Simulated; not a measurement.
# Charge state 0 of V_La in LaOF (R-3m)

Aim: the structure, spin and electronic states of V_La in LaOF (R-3m) with charge 0. The model is a cell of 36 host atoms with 1 La taken out.

Main program and level: unnamed code; plane-wave PAW DFT, PBEsol; relaxation and single points of a defect supercell.

## 1. The starting structure

The cell holds 35 atoms: 11 La, 12 O and 12 F. Cell: a = 8.026 Å, b = 12.040 Å, c = 7.079 Å, α = 73.5°, β = 73.5°, γ = 60.0°. It derives from LaOF (space group R-3m). Nearest the centre at fractional (0.371, 0.581, 0.775): O9 at 2.38 Å, O26 at 2.40 Å, O14 at 2.40 Å, O8 at 2.40 Å, F34 at 2.56 Å, F28 at 2.56 Å, F16 at 2.56 Å, F11 at 2.59 Å.

The host's dielectric constants go in as inputs: (3.78, 3.78, 3.47) for the electrons alone, (15.02, 15.02, 13.46) with the ions, computed on the host (DFPT, PBEsol).

The cell's shortest repeat is 7.1 Å.

The total moment is held at 1 μB.

## 2. Relaxing the atoms, PBEsol

Each atom starts 0.05 Å or so off its site in a random direction. Forces are taken at one point at (¼, ¼, ¼). The electron count is odd, so at least one spin is unpaired; this run locks the moment at 1 μB.

q0_M1.relax/input.yaml

```yaml
crystal:
  lattice:
    - [-4.01323028, 6.95111876, 0.0]
    - [-12.03969085, 0.0, 0.0]
    - [-2.00661514, 1.15851979, 6.68937331]
  atoms:
    - { symbol: La, position: [0.12912111, 0.08608074, 0.22527337] }
    - { symbol: La, position: [0.37087889, 0.2472526, 0.77472663] }
    - { symbol: O, position: [0.1884472, 0.12563147, 0.86931681] }
    - { symbol: O, position: [0.3115528, 0.20770187, 0.13068319] }
    - { symbol: F, position: [0.06449263, 0.04299509, 0.6130442] }
    - { symbol: F, position: [0.43550737, 0.29033824, 0.3869558] }
    - { symbol: La, position: [0.12912111, 0.41941407, 0.22527337] }
    - { symbol: O, position: [0.1884472, 0.4589648, 0.86931681] }
    - { symbol: O, position: [0.3115528, 0.5410352, 0.13068319] }
    - { symbol: F, position: [0.06449263, 0.37632842, 0.6130442] }
    - { symbol: F, position: [0.43550737, 0.62367158, 0.3869558] }
    - { symbol: La, position: [0.12912111, 0.7527474, 0.22527337] }
    - { symbol: La, position: [0.37087889, 0.91391926, 0.77472663] }
    - { symbol: O, position: [0.1884472, 0.79229813, 0.86931681] }
    - { symbol: O, position: [0.3115528, 0.87436853, 0.13068319] }
    - { symbol: F, position: [0.06449263, 0.70966176, 0.6130442] }
    - { symbol: F, position: [0.43550737, 0.95700491, 0.3869558] }
    - { symbol: La, position: [0.62912111, 0.08608074, 0.22527337] }
    - { symbol: La, position: [0.87087889, 0.2472526, 0.77472663] }
    - { symbol: O, position: [0.6884472, 0.12563147, 0.86931681] }
    - { symbol: O, position: [0.8115528, 0.20770187, 0.13068319] }
    - { symbol: F, position: [0.56449263, 0.04299509, 0.6130442] }
    - { symbol: F, position: [0.93550737, 0.29033824, 0.3869558] }
    - { symbol: La, position: [0.62912111, 0.41941407, 0.22527337] }
    - { symbol: La, position: [0.87087889, 0.58058593, 0.77472663] }
    - { symbol: O, position: [0.6884472, 0.4589648, 0.86931681] }
    - { symbol: O, position: [0.8115528, 0.5410352, 0.13068319] }
    - { symbol: F, position: [0.56449263, 0.37632842, 0.6130442] }
    - { symbol: F, position: [0.93550737, 0.62367158, 0.3869558] }
    - { symbol: La, position: [0.62912111, 0.7527474, 0.22527337] }
    - { symbol: La, position: [0.87087889, 0.91391926, 0.77472663] }
    - { symbol: O, position: [0.6884472, 0.79229813, 0.86931681] }
    - { symbol: O, position: [0.8115528, 0.87436853, 0.13068319] }
    - { symbol: F, position: [0.56449263, 0.70966176, 0.6130442] }
    - { symbol: F, position: [0.93550737, 0.95700491, 0.3869558] }
  host:
    repeats: [2, 3, 1]
    atoms:
      - { symbol: La, position: [0.25824221, 0.25824221, 0.22527337] }
      - { symbol: La, position: [0.74175779, 0.74175779, 0.77472663] }
      - { symbol: O, position: [0.3768944, 0.3768944, 0.86931681] }
      - { symbol: O, position: [0.6231056, 0.6231056, 0.13068319] }
      - { symbol: F, position: [0.12898527, 0.12898527, 0.6130442] }
      - { symbol: F, position: [0.87101473, 0.87101473, 0.3869558] }
basis:
  ecutwfc: 420
  xc_grid: 2
hamiltonian:
  xc: pbesol
kpoints:
  mp_grid: { grid: [1, 1, 1], shift: [0.25, 0.25, 0.25] }
magnetization:
  spin_polarized: true
  initial_magnetization: 1
  spin_locking: { lock_magnetization: hard }
scf:
  occupations: { method: fixed }
  max_iter: 80
output:
  forces: true
  charged_corrections:
    epsilon: [3.78, 3.78, 3.47]
    static_epsilon: [15.02, 15.02, 13.46]
    defect_position: [0.370951, 0.580634, 0.774294]
relax:
  f_tol: 0.02
  max_steps: 80
  random_displacement: { amplitude: 0.05, seed: 7798 }
checkpoint:
  write: "../q0_M1.relax.run"
  compress: false
  write_wavefunctions: true
  write_every: 100000
```

On the command line:

```sh
$ dft run input.yaml --threads 4 --pin off --max-ram 6594MiB --backend cpu --events-out ev --progress --plain --runs-dir out
```

Numbers of over 12 decimals in the logs are rounded to 6 here.

Output:

```text
[... repeated set-up lines and file paths are left out, and long positions are rounded to six places ...]
Engine: dft, aarch64-unknown-linux-gnu
Pseudopotentials: kind: paw
Pseudopotential: La, paw, valence charge 11, recommended cutoff 420 eV (normal), La.paw
Pseudopotential: O, paw, valence charge 6, recommended cutoff 420 eV (normal), O.paw
Pseudopotential: F, paw, valence charge 7, recommended cutoff 420 eV (normal), F.paw
Functional definition: PBEsol
  exchange = pbesol_x
  correlation = pbesol_c
Crystal: 35 atoms, lattice volume = 559.829 Å³
Basis set: ecut = 420 eV, 10937 PW (Γ), exchange–correlation on 108×162×96 points (8 copies of the dense FFT grid, shifted against one another)
Bands: 174, of which v1, the nominal top of the filled ones, is band 139 counted from 1 (138 counted from 0)
Symmetry: 1 space group operations
k-points: 1
Non-local potential: La, projectors of the file, l = 0: 3, l = 1: 2, l = 2: 2, l = 3: 3
Non-local potential: O, projectors of the file, l = 0: 2, l = 1: 2, l = 2: 1
Non-local potential: F, projectors of the file, l = 0: 2, l = 1: 2, l = 2: 1
PAW form: soft (Blöchl's): semilocal exchange-correlation on the pseudo side does not see the compensation charge
PAW frozen core: La, regenerated for the run's functional, and the local potential with it (the file was generated under x = pbe(κ = 0.804, μ = 0.219515), c = pbe(β = 0.066725))
PAW frozen core: O, regenerated for the run's functional, and the local potential with it (the file was generated under x = pbe(κ = 0.804, μ = 0.219515), c = pbe(β = 0.066725))
PAW frozen core: F, regenerated for the run's functional, and the local potential with it (the file was generated under x = pbe(κ = 0.804, μ = 0.219515), c = pbe(β = 0.066725))
PAW one-centre angular grid: La, 590 points (default); XC on 64 Gauss nodes
PAW one-centre angular grid: O, 110 points (default); XC on 64 Gauss nodes
PAW one-centre angular grid: F, 110 points (default); XC on 64 Gauss nodes
Initial density: superposition of atomic densities (chi_scale 0.1, normalization cell, long waves kept (reshape's long-wave potential 0.66 eV rms))
Starting moments: Σ|m| = 1 μB on 35 of 35 sites
Initial wavefunctions: pseudopotential atomic-orbital guess
Functional: x = pbesol(κ = 0.804, μ = 0.123457), c = pbesol(β = 0.046)
SCF iter   1: F=—  HF=-84306.243082 eV  |F-HF|=—  |Δ(HF+E_count)|=         —  Δρ=3.06e-1 (↑3.06e-1 ↓3.00e-1)  dr2=4.16e3  dr2_m=1.93e-1  M=1.000 μB ∫|m|=1.045 μB  β_m=0.30  ethr=3.10e-3  ⟨swp⟩=4.0  Hψ=1228  notcnv=0  defer=44
preconditioner: auto → Resta (q_TF=auto, 2.426 Å⁻¹)  ε∞=6.9  [insulator: Δε(μ)=0.011 eV  Ē_g=10.320 eV  n_scr=134 (ndim 8)  ℏωp=25.1 eV  f_vac=0.010  ε∞_Penn≈6.9]
spin=Collinear: Resta preconditioning applied to the charge; magnetization (m = ρ↑ − ρ↓) channel mixes plain (no charge-response kernel on spin).
SCF iter   2: F=—  HF=-84265.606240 eV  |F-HF|=—  |Δ(HF+E_count)|=    4.06e1  Δρ=1.07e-1 (↑1.05e-1 ↓1.07e-1)  dr2=2.75e2  dr2_m=1.66e-1  M=1.000 μB ∫|m|=1.048 μB  β_m=0.27  ethr=3.10e-3  ⟨swp⟩=11.0  Hψ=2851  notcnv=0  defer=66
SCF iter   3: F=—  HF=-84216.967417 eV  |F-HF|=—  |Δ(HF+E_count)|=    4.86e1  Δρ=6.83e-2 (↑6.80e-2 ↓6.83e-2)  dr2=1.32e2  dr2_m=8.27e-2  M=1.000 μB ∫|m|=1.037 μB  β_m=0.63  ethr=3.10e-3  ⟨swp⟩=5.5  Hψ=833  notcnv=0  defer=64
SCF iter   4: F=—  HF=-84186.708521 eV  |F-HF|=—  |Δ(HF+E_count)|=    3.03e1  Δρ=6.36e-2 (↑5.20e-2 ↓6.36e-2)  dr2=1.12e2  dr2_m=4.77e-1  M=1.000 μB ∫|m|=1.146 μB  β_m=0.51  ethr=3.10e-3  ⟨swp⟩=7.5  Hψ=1723  notcnv=0  defer=67
SCF iter   5: F=—  HF=-84174.054737 eV  |F-HF|=—  |Δ(HF+E_count)|=    1.27e1  Δρ=3.24e-2 (↑2.83e-2 ↓3.24e-2)  dr2=2.85e1  dr2_m=2.11e-1  M=1.000 μB ∫|m|=1.154 μB  β_m=0.53  ethr=3.10e-3  ⟨swp⟩=4.5  Hψ=820  notcnv=0  defer=67
SCF iter   6: F=—  HF=-84172.300135 eV  |F-HF|=—  |Δ(HF+E_count)|=    1.75e0  Δρ=3.06e-2 (↑2.88e-2 ↓3.06e-2)  dr2=2.40e1  dr2_m=2.54e-1  M=1.000 μB ∫|m|=1.294 μB  β_m=0.47  ethr=3.10e-3  ⟨swp⟩=3.5  Hψ=647  notcnv=0  defer=67
SCF iter   7: F=—  HF=-84170.400139 eV  |F-HF|=—  |Δ(HF+E_count)|=    1.90e0  Δρ=2.36e-2 (↑1.80e-2 ↓2.36e-2)  dr2=1.22e1  dr2_m=3.36e-1  M=1.000 μB ∫|m|=1.639 μB  β_m=0.43  ethr=3.10e-3  ⟨swp⟩=4.0  Hψ=534  notcnv=0  defer=67
SCF iter   8: F=—  HF=-84169.570911 eV  |F-HF|=—  |Δ(HF+E_count)|=   8.29e-1  Δρ=2.05e-2 (↑1.42e-2 ↓2.05e-2)  dr2=9.19e0  dr2_m=1.78e-1  M=1.000 μB ∫|m|=1.245 μB  β_m=0.36  ethr=3.10e-3  ⟨swp⟩=3.5  Hψ=598  notcnv=0  defer=66
SCF iter   9: F=—  HF=-84169.188930 eV  |F-HF|=—  |Δ(HF+E_count)|=   3.82e-1  Δρ=1.30e-2 (↑6.05e-3 ↓1.30e-2)  dr2=2.63e0  dr2_m=2.22e-1  M=1.000 μB ∫|m|=1.845 μB  β_m=0.40  ethr=3.10e-3  ⟨swp⟩=3.0  Hψ=303  notcnv=0  defer=66
SCF iter  10: F=—  HF=-84169.272373 eV  |F-HF|=—  |Δ(HF+E_count)|=   8.34e-2  Δρ=1.31e-2 (↑5.80e-3 ↓1.31e-2)  dr2=2.89e0  dr2_m=1.32e-1  M=1.000 μB ∫|m|=1.499 μB  β_m=0.31  ethr=9.51e-4  ⟨swp⟩=3.5  Hψ=353  notcnv=0  defer=66
SCF iter  11: F=—  HF=-84169.142736 eV  |F-HF|=—  |Δ(HF+E_count)|=   1.30e-1  Δρ=6.52e-3 (↑6.52e-3 ↓4.64e-3)  dr2=5.94e-1  dr2_m=6.45e-2  M=1.000 μB ∫|m|=1.722 μB  β_m=0.40  ethr=9.51e-4  ⟨swp⟩=3.5  Hψ=342  notcnv=0  defer=67
SCF iter  12: F=—  HF=-84169.168075 eV  |F-HF|=—  |Δ(HF+E_count)|=   2.53e-2  Δρ=9.35e-3 (↑9.35e-3 ↓3.35e-3)  dr2=6.21e-1  dr2_m=1.41e-1  M=1.000 μB ∫|m|=2.172 μB  β_m=0.33  ethr=2.14e-4  ⟨swp⟩=3.5  Hψ=299  notcnv=0  defer=67
SCF iter  13: F=—  HF=-84169.198124 eV  |F-HF|=—  |Δ(HF+E_count)|=   3.00e-2  Δρ=4.84e-3 (↑2.31e-3 ↓4.84e-3)  dr2=2.11e-1  dr2_m=4.04e-2  M=1.000 μB ∫|m|=2.182 μB  β_m=0.53  ethr=2.14e-4  ⟨swp⟩=3.0  Hψ=401  notcnv=0  defer=67
SCF iter  14: F=—  HF=-84169.248667 eV  |F-HF|=—  |Δ(HF+E_count)|=   5.05e-2  Δρ=6.30e-3 (↑6.30e-3 ↓4.56e-3)  dr2=3.16e-1  dr2_m=8.64e-2  M=1.000 μB ∫|m|=2.543 μB  β_m=0.44  ethr=7.63e-5  ⟨swp⟩=3.5  Hψ=551  notcnv=0  defer=67
SCF iter  15: F=—  HF=-84169.270402 eV  |F-HF|=—  |Δ(HF+E_count)|=   2.17e-2  Δρ=4.09e-3 (↑4.09e-3 ↓3.17e-3)  dr2=9.32e-2  dr2_m=4.10e-2  M=1.000 μB ∫|m|=2.622 μB  β_m=0.67  ethr=7.63e-5  ⟨swp⟩=4.0  Hψ=517  notcnv=0  defer=67
SCF iter  16: F=—  HF=-84169.300607 eV  |F-HF|=—  |Δ(HF+E_count)|=   3.02e-2  Δρ=4.78e-3 (↑2.77e-3 ↓4.78e-3)  dr2=2.09e-1  dr2_m=4.12e-2  M=1.000 μB ∫|m|=2.725 μB  β_m=0.84  ethr=3.37e-5  ⟨swp⟩=4.0  Hψ=571  notcnv=0  defer=67
SCF iter  17: F=—  HF=-84169.311585 eV  |F-HF|=—  |Δ(HF+E_count)|=   1.10e-2  Δρ=3.63e-3 (↑1.93e-3 ↓3.63e-3)  dr2=1.42e-1  dr2_m=1.35e-2  M=1.000 μB ∫|m|=2.690 μB  β_m=0.89  ethr=3.37e-5  ⟨swp⟩=5.0  Hψ=529  notcnv=0  defer=67
[...]
SCF iter  12: F=—  HF=-84170.747510 eV  |F-HF|=—  |Δ(HF+E_count)|=   2.89e-7  Δρ=1.35e-5 (↑1.35e-5 ↓1.14e-5)  dr2=3.52e-6  dr2_m=2.90e-7  M=1.000 μB ∫|m|=2.437 μB  β_m=0.47  ethr=3.11e-9  ⟨swp⟩=2.0  Hψ=432  notcnv=0  defer=54
SCF iter  13: F=—  HF=-84170.747510 eV  |F-HF|=—  |Δ(HF+E_count)|=   1.32e-7  Δρ=4.95e-6 (↑4.27e-6 ↓4.95e-6)  dr2=2.54e-7  dr2_m=6.32e-8  M=1.000 μB ∫|m|=2.437 μB  β_m=0.68  ethr=1.27e-9  ⟨swp⟩=1.5  Hψ=295  notcnv=0  defer=54
SCF iter  14: F=—  HF=-84170.747510 eV  |F-HF|=—  |Δ(HF+E_count)|=   1.09e-7  Δρ=6.04e-6 (↑4.98e-6 ↓6.04e-6)  dr2=7.06e-7  dr2_m=4.06e-8  M=1.000 μB ∫|m|=2.437 μB  β_m=0.68  ethr=3.61e-11  ⟨swp⟩=4.0  Hψ=1058  notcnv=0
SCF iter  15: F=—  HF=-84170.747510 eV  |F-HF|=—  |Δ(HF+E_count)|=   2.97e-8  Δρ=5.07e-6 (↑1.69e-6 ↓5.07e-6)  dr2=3.04e-7  dr2_m=2.45e-8  M=1.000 μB ∫|m|=2.437 μB  β_m=0.56  ethr=9.18e-11  ⟨swp⟩=2.0  Hψ=524  notcnv=0  defer=54
SCF iter  16: F=-84170.747510 eV  HF=-84170.747510 eV  |F-HF|=1.56e-8  |Δ(HF+E_count)|=   9.98e-9  Δρ=1.37e-6 (↑8.43e-7 ↓1.37e-6)  dr2=2.43e-8  dr2_m=2.75e-9  M=1.000 μB ∫|m|=2.437 μB  ethr=3.61e-11  ⟨swp⟩=2.0  Hψ=905  notcnv=0
SCF 11 converged in 16 iterations: F = -84170.747510 eV  dr2 = 2.43e-8
relax step  11: F+E_penalty+E_count = -84170.74750971 eV  Δ(F+E_penalty+E_count) = -6.678e-4 eV  max|allowed force component| = 1.231e-2 eV/Å  Δτ_max = 0.0124 Å  (16 SCF iters, accepted)
NSCF: frozen V_eff on 1 k-points
the band table was solved once a step of the walk had ended and its energy, with any forces and stress, was formed, with the checks that follow a solve (2051 applications of the Hamiltonian). They found nothing against the state; [...]
SCF converged after 16 iterations
Stability checked in part: among states of this total moment the steps that led to this state did not find it unstable. No probe was made; neither looks for a lower state of another moment (fixed_total_moment; see scf.lower_state_search)
Magnetization: 1.0000 μB (139.0000 up, 138.0000 down)
Absolute magnetization: 2.4571 μB (∫|ρ↑−ρ↓|, with the PAW one-centre terms)
Spin contamination: 0.7842 ħ² per cell (⟨S²⟩ above its minimum at these occupations)
Per-site moments (μB) at R_I (Å): [(-0.00063159, 0.976051), (-0.00109366, 0.966416), (-0.029750, 0.985547), [... 32 left out ...]
Free energy (F): -84170.747510 eV
Harris-Foulkes:  -84170.747510 eV  (|F-HF|=1.56e-8)
Internal energy: -84170.747510 eV  (E = F + TS)
E sigma→0 (E₀):  -84170.747510 eV
Fermi energy:    7.122629 (↑ 7.122629, ↓ 7.102408) eV
--- Per-component energies (eV) ---
  E_band       = -703.750958
  E_kinetic    = 6693.715172
  E_local      = -15552.936201  (includes V_loc(G=0)·N_el)
  E_nonlocal   = 2544.916409
  E_hartree    = 5761.934927
  E_xc         = -3350.563594
  E_vxc        = -3972.215060  (∫ρ·V_xc dr)
  E_paw        = -62773.120047  (= ΣΔE_a)
  E_vpaw       = -1941.151962  (= ΣTr[D̂ρ^β])
  E_aug_tail   = 0.052951  (compensation charges beyond the density's cutoff)
  E_ewald      = -17497.544497
  E_core_change = 2.797371  (= ΣΔE_core)
  E_smearing   = -0.000000  (= −TS)
  E_closure    = 0.000000  (closes the sum)
  Σ components = -84170.747510   (vs F -84170.747510, Δ=0.00e0)
--- Forces (eV/Å), atoms counted from 1 ---
  atom   1  La     0.00246464     0.00741092    -0.00198662
  atom   2  La     0.00204176    -0.00465057    -0.00416564
  atom   3  O     -0.00895123     0.00254675    -0.00295271
  atom   4  O      0.00139357     0.00499602     0.00949116
  atom   5  F     -0.00256891     0.00243186    -0.00072907
  atom   6  F     -0.00317071    -0.00039744     0.00320546
  atom   7  La    -0.00813877     0.00912420     0.00659085
  atom   8  O      0.00030100    -0.00978092    -0.00046797
  atom   9  O      0.00349724    -0.00310135     0.00094087
  atom  10  F     -0.00419091     0.00000234    -0.00205724
  atom  11  F     -0.00130984    -0.00041479    -0.00223546
  atom  12  La    -0.00311260     0.00726018    -0.00058658
  atom  13  La     0.00185594    -0.00048952     0.00197033
  atom  14  O     -0.00209230     0.00313961     0.00199512
  atom  15  O      0.00167133    -0.00047568     0.00477092
  atom  16  F     -0.00024135    -0.00346428    -0.00481773
  atom  17  F      0.00333826     0.00199227     0.00193248
  atom  18  La     0.00152794    -0.00191579    -0.00236666
  atom  19  La     0.00090051    -0.00715423     0.00170730
  atom  20  O     -0.00048148     0.00514492    -0.00123280
  atom  21  O      0.00160747    -0.00224136     0.00021335
  atom  22  F     -0.00049368    -0.00045171    -0.00166438
  atom  23  F     -0.00084377    -0.00211938    -0.00124662
  atom  24  La     0.00355267    -0.00358970     0.00657545
  atom  25  La    -0.00038962    -0.00235232     0.00017159
  atom  26  O      0.00268117     0.00208513    -0.00331632
  atom  27  O      0.00551486     0.00735777    -0.01230606
  atom  28  F      0.00064172    -0.00074006    -0.00530998
  atom  29  F      0.00361374    -0.00124466     0.00549039
  atom  30  La    -0.00405373    -0.00187906     0.00235697
  atom  31  La    -0.00127327     0.00087081     0.00168347
  atom  32  O      0.00088540    -0.00464343    -0.00473475
  atom  33  O      0.00066213    -0.00348765     0.00485338
  atom  34  F      0.00364951     0.00301256    -0.00110950
  atom  35  F     -0.00051502    -0.00288428    -0.00058595
  max |Σ_I F_I| component: 1.03e-4 eV/Å
--- Band table (eV) ---
  k-point 0 ↑: bands = ["-22.2632", "-22.1540", "-22.1315", "-22.1172", [... 166 left out ...] "12.8338", "12.8423", "12.8495", "12.8557"]
  k-point 0 ↓: bands = ["-22.2624", "-22.1528", "-22.1305", "-22.1159", [... 166 left out ...] "12.8354", "12.8429", "12.8510", "12.8570"]
--- Relaxed structure (11 steps of the walk, 9 accepted, 0 SCFs on fresh bases) ---
  F+E_penalty+E_count = -84170.74750971 eV   max|allowed force component| = 1.231e-2 eV/Å
  atoms:
    - { symbol: La, position: [0.129016, 0.087287, 0.225453] }
    - { symbol: La, position: [0.371308, 0.247713, 0.770175] }
    - { symbol: O, position: [0.187314, 0.125842, 0.868301] }
    - { symbol: O, position: [0.316490, 0.206195, 0.128297] }
    - { symbol: F, position: [0.061835, 0.043257, 0.613530] }
    - { symbol: F, position: [0.433636, 0.289181, 0.383970] }
    - { symbol: La, position: [0.133039, 0.418417, 0.224418] }
    - { symbol: O, position: [0.163631, 0.447386, 0.880638] }
    - { symbol: O, position: [0.316795, 0.538802, 0.137233] }
    - { symbol: F, position: [0.060403, 0.375204, 0.609608] }
    - { symbol: F, position: [0.444160, 0.626487, 0.361129] }
    - { symbol: La, position: [0.133493, 0.750271, 0.238685] }
    - { symbol: La, position: [0.370835, 0.912557, 0.774743] }
    - { symbol: O, position: [0.171595, 0.807470, 0.890744] }
    - { symbol: O, position: [0.312705, 0.878173, 0.134278] }
    - { symbol: F, position: [0.033829, 0.721029, 0.607133] }
    - { symbol: F, position: [0.430829, 0.962689, 0.385967] }
    - { symbol: La, position: [0.630710, 0.084527, 0.227911] }
    - { symbol: La, position: [0.864274, 0.248451, 0.771446] }
    - { symbol: O, position: [0.688332, 0.121577, 0.874087] }
    - { symbol: O, position: [0.812861, 0.206975, 0.129796] }
    - { symbol: F, position: [0.566622, 0.040758, 0.614044] }
    - { symbol: F, position: [0.942043, 0.289907, 0.381822] }
    - { symbol: La, position: [0.628323, 0.420194, 0.236301] }
    - { symbol: La, position: [0.864305, 0.586740, 0.767734] }
    - { symbol: O, position: [0.701919, 0.451559, 0.885716] }
    - { symbol: O, position: [0.817807, 0.541220, 0.129140] }
    - { symbol: F, position: [0.579440, 0.356983, 0.605942] }
    - { symbol: F, position: [0.944195, 0.618948, 0.380440] }
    - { symbol: La, position: [0.626333, 0.751512, 0.237230] }
    - { symbol: La, position: [0.872989, 0.908993, 0.776452] }
    - { symbol: O, position: [0.682156, 0.793318, 0.881327] }
    - { symbol: O, position: [0.811402, 0.873729, 0.136931] }
    - { symbol: F, position: [0.579236, 0.723668, 0.602320] }
    - { symbol: F, position: [0.935857, 0.960666, 0.384750] }
```

Wall time 3.6 min (4 threads of Arm Neoverse V1, shared host); peak memory 1.4 GiB; 14 min of CPU time.

[end of part 1 of 2]

[Logs are printed without paths, hosts, clocks, repeated set-up lines and the standing remarks that a program may print on its own settings, such as how far it seeks lower states.]

[Hosts, paths, dates, database ids (printed as entryN), source tags and the programs' standing remarks are cut or masked in the printed files.]

[A defect's name tells the site on which it was built; relaxed atoms can leave that site.]

[For some hosts the program warned that the k-mesh of the response run may be too coarse for force constants and the static dielectric constant; such warnings are not shown here.]
